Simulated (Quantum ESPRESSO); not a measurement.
# LaS (Fm-3m): converging a phonon run

Aim: how the phonons of LaS (Fm-3m) move with one setting, and at what cost.

Main program and level: Quantum ESPRESSO 7.5; DFT LDA, scalar-relativistic, plane waves, GBRV ultrasoft pseudopotentials.

## Step 1: The starting structure

It takes space group Fm-3m (No. 225, cubic). Conventional cell: a = 5.854 Å, b = 5.854 Å, c = 5.854 Å, α = 90.00°, β = 90.00°, γ = 90.00°. La has 6 S at 2.93 Å nearest. Nearest to S lie 6 La at 2.93 Å. Farther neighbours and most contacts between anions are not listed.

Structure file:

```cif
data_structure
_symmetry_space_group_name_H-M 'P 1'
_symmetry_Int_Tables_number 1
_cell_length_a 4.1394
_cell_length_b 4.1394
_cell_length_c 4.1394
_cell_angle_alpha 60.000
_cell_angle_beta 60.000
_cell_angle_gamma 60.000
_cell_volume 50.15
loop_
_atom_site_label
_atom_site_type_symbol
_atom_site_fract_x
_atom_site_fract_y
_atom_site_fract_z
_atom_site_occupancy
La1 La 0.00000 0.00000 0.00000 1
S2 S 0.50000 0.50000 0.50000 1
```

## Step 2: A first look

A cheap run with smearing and empty bands tells whether the crystal has a gap, which decides between fixed occupations and smearing later on.

Input file probe.in:

```
&CONTROL
  calculation = 'scf'
  prefix      = 'x'
  outdir      = './tmp'
  pseudo_dir  = './pseudo'
  tprnfor     = .true.
  tstress     = .true.
  verbosity   = 'high'
/
&SYSTEM
  ibrav       = 0
  nat         = 2
  ntyp        = 2
  ecutwfc     = 40.0
  ecutrho     = 240.0
  occupations = 'smearing'
  smearing    = 'gaussian'
  degauss     = 0.01
/
&ELECTRONS
  conv_thr         = 1.0d-07
  mixing_beta      = 0.7
  electron_maxstep = 100
/
ATOMIC_SPECIES
 La    138.9055  La.upf
 S      32.0600  S.upf
CELL_PARAMETERS angstrom
    -2.927000000    0.000000000    2.927000000
     0.000000000    2.927000000    2.927000000
    -2.927000000    2.927000000    0.000000000
ATOMIC_POSITIONS crystal
 La     0.000000000   0.000000000   0.000000000
 S      0.500000000   0.500000000   0.500000000
K_POINTS automatic
 6 6 6 0 0 0
```

Command:

```sh
$ OMP_NUM_THREADS=1 mpirun -n 4 pw.x -nk 4 -in probe.in > probe.out
```

What it wrote:

```text
[banners, grids, parts of the stress and lines that vanish by symmetry left out]
Program PWSCF v.7.5
     Message from routine setup:
     using ibrav=0 with symmetry is DISCOURAGED, use correct ibrav instead
[...]
kinetic-energy cutoff     =      40.0000  Ry
     charge density cutoff     =     240.0000  Ry
     scf convergence threshold =      1.0E-07
[...]
Exchange-correlation=  SLA  PZ   NOGX NOGC
                           (   1   1   0   0   0   0   0)
[...]
48 Sym. Ops., with inversion, found
[...]
(     0          1          0      )
                  (     0          0          1      )
[...]
(  0.0000000  1.0000000  0.0000000 )
                  ( -0.0000000 -0.0000000  1.0000000 )
[...]
(     1          0         -1      )
                  (     0          0         -1      )
[...]
( -0.0000000 -1.0000000 -0.0000000 )
[...]
(     0          1         -1      )
                  (     0          1          0      )
[...]
( -1.0000000  0.0000000  0.0000000 )
                  (  0.0000000  1.0000000 -0.0000000 )
[...]
number of k points=    16  Gaussian smearing, width (Ry)=  0.0100
[...]
End of self-consistent calculation
[...]
the Fermi energy is    11.7410 ev
!    total energy              =    -126.63698273 Ry
[...]
convergence has been achieved in  10 iterations
[...]
atom    1 type  1   force =    -0.00000000    0.00000000    0.00000000
     atom    2 type  2   force =    -0.00000000   -0.00000000   -0.00000000
[...]
Total force =     0.000000     Total SCF correction =     0.000000
[...]
total   stress  (Ry/bohr**3)                   (kbar)     P=      -38.91
[...]
XML data file, charge density, pseudopotentials, collected wavefunctions

   JOB DONE.
```

It took 5.8 s on 4 MPI ranks of AMD EPYC 7B13 (Zen 3), shared host.

Read from the output:

* volume per atom: 25.08 Å³
* pressure: -3.891 GPa
* gap on the k-mesh: 0 eV

No gap opens on this mesh, so smearing is kept; the start stands at -3.9 GPa.

## Step 3: Relaxing the cell and atoms

The relaxation runs at a cutoff a fifth above that of the response, since stress converges more slowly with the basis than frequencies do. Forces and stress are brought to rest with tight thresholds.

Input file relax.in:

```
&CONTROL
  calculation   = 'vc-relax'
  prefix        = 'x'
  outdir        = './tmp'
  pseudo_dir    = './pseudo'
  tprnfor       = .true.
  tstress       = .true.
  forc_conv_thr = 2.0d-05
  etot_conv_thr = 1.0d-07
  nstep         = 40
/
&SYSTEM
  ibrav       = 0
  nat         = 2
  ntyp        = 2
  ecutwfc     = 48
  ecutrho     = 288.0
  occupations = 'smearing'
  smearing    = 'mv'
  degauss     = 0.02
/
&ELECTRONS
  conv_thr         = 1.0d-11
  mixing_beta      = 0.7
  electron_maxstep = 100
/
&IONS
/
&CELL
  press_conv_thr = 0.2
/
ATOMIC_SPECIES
 La    138.9055  La.upf
 S      32.0600  S.upf
CELL_PARAMETERS angstrom
    -2.927000000    0.000000000    2.927000000
     0.000000000    2.927000000    2.927000000
    -2.927000000    2.927000000    0.000000000
ATOMIC_POSITIONS crystal
 La     0.000000000   0.000000000   0.000000000
 S      0.500000000   0.500000000   0.500000000
K_POINTS automatic
 12 12 12 0 0 0
```

Command:

```sh
$ OMP_NUM_THREADS=1 mpirun -n 4 pw.x -nk 4 -in relax.in > relax.out
```

What it wrote:

```text
[banners, grids, parts of the stress and lines that vanish by symmetry left out]
[banner, memory and clock lines left out]
Program PWSCF v.7.5

[...]
kinetic-energy cutoff     =      48.0000  Ry
     charge density cutoff     =     288.0000  Ry
     scf convergence threshold =      1.0E-11
[...]
energy convergence thresh.=      1.0E-07
     force convergence thresh. =      2.0E-05
     press convergence thresh. =      2.0E-01
     Exchange-correlation=  SLA  PZ   NOGX NOGC
                           (   1   1   0   0   0   0   0)
[...]
48 Sym. Ops., with inversion, found
[...]
number of k points=    72  Marzari-Vanderbilt smearing, width (Ry)=  0.0200
[...]
c_bands:  1 eigenvalues not converged
     c_bands:  2 eigenvalues not converged
     c_bands:  1 eigenvalues not converged
[...]
c_bands:  2 eigenvalues not converged
[...]
End of self-consistent calculation
[...]
the Fermi energy is    11.6286 ev
!    total energy              =    -126.63500963 Ry
[...]
convergence has been achieved in  20 iterations
[...]
atom    1 type  1   force =     0.00000000    0.00000000   -0.00000000
     atom    2 type  2   force =    -0.00000000   -0.00000000    0.00000000
     Total force =     0.000000     Total SCF correction =     0.000000
[...]
total   stress  (Ry/bohr**3)                   (kbar)     P=      -38.07
[...]
number of bfgs steps    =   0
[...]
CELL_PARAMETERS (angstrom)
[...]
ATOMIC_POSITIONS (crystal)
La              -0.0000000000        0.0000000000        0.0000000000
S                0.5000000000        0.5000000000        0.5000000000
[...]
New effective cutoffs (rho, wfc):  291.19   48.62
[...]
End of self-consistent calculation
[...]
the Fermi energy is    11.8746 ev
!    total energy              =    -126.63634550 Ry
[...]
convergence has been achieved in   8 iterations
[...]
atom    1 type  1   force =    -0.00000000   -0.00000000    0.00000000
     atom    2 type  2   force =     0.00000000    0.00000000    0.00000000
     Total force =     0.000000     Total SCF correction =     0.000000
[...]
total   stress  (Ry/bohr**3)                   (kbar)     P=      -22.16
[...]
number of bfgs steps    =   1
[...]
CELL_PARAMETERS (angstrom)
[...]
ATOMIC_POSITIONS (crystal)
La               0.0000000000        0.0000000000       -0.0000000000
S                0.5000000000        0.5000000000        0.5000000000
[...]
New effective cutoffs (rho, wfc):  296.38   49.49
[...]
End of self-consistent calculation
[...]
the Fermi energy is    12.2150 ev
!    total energy              =    -126.63694828 Ry
[...]
convergence has been achieved in  16 iterations
[...]
atom    1 type  1   force =     0.00000000   -0.00000000   -0.00000000
     atom    2 type  2   force =     0.00000000    0.00000000    0.00000000
     Total force =     0.000000     Total SCF correction =     0.000000
[...]
total   stress  (Ry/bohr**3)                   (kbar)     P=        1.93
[...]
number of bfgs steps    =   2
[...]
CELL_PARAMETERS (angstrom)
[...]
ATOMIC_POSITIONS (crystal)
[...]
New effective cutoffs (rho, wfc):  295.97   49.42
[...]
End of self-consistent calculation
[...]
the Fermi energy is    12.1879 ev
!    total energy              =    -126.63695252 Ry
[...]
convergence has been achieved in   6 iterations
[...]
atom    1 type  1   force =     0.00000000    0.00000000    0.00000000
     atom    2 type  2   force =    -0.00000000   -0.00000000    0.00000000
     Total force =     0.000000     Total SCF correction =     0.000000
[...]
total   stress  (Ry/bohr**3)                   (kbar)     P=       -0.08
[...]
number of bfgs steps    =   3
[...]
CELL_PARAMETERS (angstrom)
[...]
ATOMIC_POSITIONS (crystal)
[...]
New effective cutoffs (rho, wfc):  295.98   49.42
[...]
End of self-consistent calculation
[...]
the Fermi energy is    12.1890 ev
!    total energy              =    -126.63695252 Ry
[...]
convergence has been achieved in   4 iterations
[...]
atom    1 type  1   force =    -0.00000000    0.00000000   -0.00000000
     atom    2 type  2   force =     0.00000000    0.00000000   -0.00000000
     Total force =     0.000000     Total SCF correction =     0.000000
[...]
total   stress  (Ry/bohr**3)                   (kbar)     P=       -0.00
[...]
bfgs converged in   5 scf cycles and   4 bfgs steps
[...]
End of BFGS Geometry Optimization
     Final enthalpy           =    -126.6369525237 Ry
     File ./tmp/x.bfgs deleted, as requested
[...]
CELL_PARAMETERS (angstrom)
[...]
ATOMIC_POSITIONS (crystal)
La               0.0000000000        0.0000000000       -0.0000000000
S                0.5000000000        0.5000000000        0.5000000000
[...]
Final scf calculation at the relaxed structure.
[...]
kinetic-energy cutoff     =      48.0000  Ry
     charge density cutoff     =     288.0000  Ry
     scf convergence threshold =      1.0E-13
[...]
press convergence thresh. =      2.0E-01
     Exchange-correlation=  SLA  PZ   NOGX NOGC
                           (   1   1   0   0   0   0   0)
[...]
48 Sym. Ops., with inversion, found
[...]
number of k points=    72  Marzari-Vanderbilt smearing, width (Ry)=  0.0200
[...]
c_bands:  1 eigenvalues not converged
     c_bands:  1 eigenvalues not converged
[...]
End of self-consistent calculation
[...]
the Fermi energy is    12.1891 ev
!    total energy              =    -126.63694350 Ry
[...]
convergence has been achieved in  27 iterations
[...]
atom    1 type  1   force =     0.00000000    0.00000000    0.00000000
     atom    2 type  2   force =     0.00000000    0.00000000    0.00000000
     Total force =     0.000000     Total SCF correction =     0.000000
[...]
total   stress  (Ry/bohr**3)                   (kbar)     P=        0.01
[...]
XML data file, charge density, pseudopotentials, collected wavefunctions
```

Wall time 81 s (4 MPI ranks).

Relaxation path:

```
step  energy less that of the first step (eV)  largest force (eV/Å)  pressure (GPa)  volume (Å³)
   1                                   0.0000                0.0000           -3.81        50.15
   2                                  -0.0182                0.0000           -2.22        49.19
   3                                  -0.0264                0.0000            0.19        47.90
   4                                  -0.0264                0.0000           -0.01        48.00
   5                                  -0.0264                0.0000            0.00        48.00
   6                                  -0.0263                0.0000            0.00        48.00
```

```
conventional cell, symmetrised  before  after  change
                         a (Å)   5.854  5.769  -1.5 %
                         b (Å)   5.854  5.769  -1.5 %
                         c (Å)   5.854  5.769  -1.5 %
              volume (Å³/atom)   25.08  24.00  -4.3 %
```

Final coordinates:

```cif
data_structure
_symmetry_space_group_name_H-M 'P 1'
_symmetry_Int_Tables_number 1
_cell_length_a 4.0792
_cell_length_b 4.0792
_cell_length_c 4.0792
_cell_angle_alpha 60.000
_cell_angle_beta 60.000
_cell_angle_gamma 60.000
_cell_volume 48.00
loop_
_atom_site_label
_atom_site_type_symbol
_atom_site_fract_x
_atom_site_fract_y
_atom_site_fract_z
_atom_site_occupancy
La1 La 0.00000 0.00000 0.00000 1
S2 S 0.50000 0.50000 0.50000 1
```

The last row of the table of steps is pw.x's closing run on a basis chosen anew for the final cell, so its energy can jump.

Numbers from this step:

```
volume per atom : 24.00 Å³
pressure        : 0.001 GPa
```

The volume changes by -4.3 % from the cell with which this run began.

## Step 4: Self-consistent run for the response

The response is built on this ground state, so it is converged far tighter than an energy would need. Smearing stays on, as the first look found no gap above 0.3 eV.

Input file scf.in:

```
&CONTROL
  calculation = 'scf'
  prefix      = 'x'
  outdir      = './tmp'
  pseudo_dir  = './pseudo'
  tprnfor     = .true.
  tstress     = .true.
/
&SYSTEM
  ibrav       = 0
  nat         = 2
  ntyp        = 2
  ecutwfc     = 40.0
  ecutrho     = 240.0
  occupations = 'smearing'
  smearing    = 'mv'
  degauss     = 0.02
/
&ELECTRONS
  conv_thr         = 1.0d-12
  mixing_beta      = 0.7
  electron_maxstep = 100
/
ATOMIC_SPECIES
 La    138.9055  La.upf
 S      32.0600  S.upf
CELL_PARAMETERS angstrom
    -2.884408445    0.000000000    2.884408445
     0.000000000    2.884408445    2.884408445
    -2.884408445    2.884408445    0.000000000
ATOMIC_POSITIONS crystal
 La     0.000000000   0.000000000   0.000000000
 S      0.500000000   0.500000000   0.500000000
K_POINTS automatic
 12 12 12 0 0 0
```

Command:

```sh
$ OMP_NUM_THREADS=1 mpirun -n 4 pw.x -nk 4 -in scf.in > scf.out
```

What it wrote:

```text
[banners, grids, parts of the stress and lines that vanish by symmetry left out]
[banner, memory and clock lines left out]
Program PWSCF v.7.5

[...]
kinetic-energy cutoff     =      40.0000  Ry
     charge density cutoff     =     240.0000  Ry
     scf convergence threshold =      1.0E-12
[...]
Exchange-correlation=  SLA  PZ   NOGX NOGC
                           (   1   1   0   0   0   0   0)
[...]
48 Sym. Ops., with inversion, found
[...]
number of k points=    72  Marzari-Vanderbilt smearing, width (Ry)=  0.0200
[...]
c_bands:  1 eigenvalues not converged
     c_bands:  1 eigenvalues not converged
     c_bands:  2 eigenvalues not converged
     c_bands:  1 eigenvalues not converged
[...]
End of self-consistent calculation
[...]
the Fermi energy is    12.1891 ev
!    total energy              =    -126.63691808 Ry
[...]
convergence has been achieved in  20 iterations
[...]
atom    1 type  1   force =     0.00000000    0.00000000   -0.00000000
     atom    2 type  2   force =    -0.00000000   -0.00000000    0.00000000
     Total force =     0.000000     Total SCF correction =     0.000000
[...]
total   stress  (Ry/bohr**3)                   (kbar)     P=        0.04
[...]
XML data file, charge density, pseudopotentials, collected wavefunctions
```

The job ended after 16 s (4 MPI ranks; 65 s of CPU time).

Numbers from this step:

| Property | Result |
| --- | --- |
| pressure | 0.004 GPa |

The cell stands at 0.004 GPa, close enough for phonons.

(Continued in part 2 of 3.)

[Host names and launcher messages were left out of these logs when they were recorded.]

[Logs are printed without paths, hosts, clocks, repeated set-up lines and the standing remarks that a program may print on its own settings, such as how far it seeks lower states.]

[Hosts, paths, dates, database ids (printed as entryN), source tags and the programs' standing remarks are cut or masked in the printed files.]
